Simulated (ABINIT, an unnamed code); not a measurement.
Two runs on KBr (Fm-3m).

The structure is cubic, space group Fm-3m (No. 225). Conventional cell: a = 6.600 Å, b = 6.600 Å, c = 6.600 Å, α = 90.00°, β = 90.00°, γ = 90.00°. Nearest to K lie 6 Br at 3.30 Å. Nearest to Br lie 6 K at 3.30 Å. Farther neighbours and most contacts between anions are not listed.

```cif
data_structure
_symmetry_space_group_name_H-M 'P 1'
_symmetry_Int_Tables_number 1
_cell_length_a 4.6669
_cell_length_b 4.6669
_cell_length_c 4.6669
_cell_angle_alpha 60.000
_cell_angle_beta 60.000
_cell_angle_gamma 60.000
_cell_volume 71.87
loop_
_atom_site_label
_atom_site_type_symbol
_atom_site_fract_x
_atom_site_fract_y
_atom_site_fract_z
_atom_site_occupancy
K1 K 0.00000 0.00000 0.00000 1
Br2 Br 0.50000 0.50000 0.50000 1
```

The cell and positions come from the Crystallography Open Database and are kept as given unless a step says otherwise.

The first (ABINIT, G0W0 on LDA, norm-conserving files, 4×4×4 mesh, 95 bands, screening to 141.5 eV, Godby-Needs plasmon pole) moved the gap on the mesh from 4.03 eV to 6.79 eV.

Q: What gap does the second give (ABINIT, G0W0 on LDA, norm-conserving files, 4×4×4 mesh, 95 bands, screening to 141.5 eV, contour deformation)?

6.74 eV, that is −0.04 eV from the first. These two treatments agree here; that need not hold for other pole counts or grids.

In the G0W0 run levels were corrected at 1 k point alone, so a gap called «on the mesh» is the least over those, and an edge elsewhere would be missed.

The many-body steps are scalar-relativistic: spin-orbit coupling is not in them.

Measured cost of this study's runs, whether or not they are used above (ABINIT, LDA, KBr, 2 atoms, cutoff 32 Ha), all on 4 MPI ranks of Arm Neoverse V2, shared host:

| run | k-mesh | bands | screening cutoff | frequencies | wall time |
| --- | --- | --- | --- | --- | --- |
| SCF | 6×6×6 | – | – | – | 8.2 s |
| states at fixed density | 4×4×4 | 230 | – | – | 1.8 min |
| screening | 4×4×4 | 95 | 5.2 Ha | plasmon pole | 21 s |
| G0W0 self-energy | 4×4×4 | 95 | 5.2 Ha | plasmon pole | 6.7 s |
| screening | 4×4×4 | 95 | 5.2 Ha | – | 39 s |
| G0W0 self-energy | 4×4×4 | 95 | 5.2 Ha | contour deformation | 5.5 s |

Each time is that of one step. Some steps read the files of earlier runs, which need not all be listed here.

[Paths, hosts, dates, memory and timing lines, banners, echoed tables and standing remarks are left out of the program output.]

[Logs are printed without paths, hosts, clocks, repeated set-up lines and the standing remarks that a program may print on its own settings, such as how far it seeks lower states.]

[Runs of the session that timed out or met a known fault of the program may be left out.]

[Hosts, paths, dates, database ids (printed as entryN), source tags and the programs' standing remarks are cut or masked in the printed files.]

[G0W0 gaps are taken among the corrected bands and points alone; a level outside them can change the order at an edge.]

[Where the unnamed code stands beside ABINIT at settings called matched, ABINIT's density can come from a denser mesh and the files from another edition; pairs whose starting gaps differed by over 0.03 eV were left out, so agreement reads better than it is.]
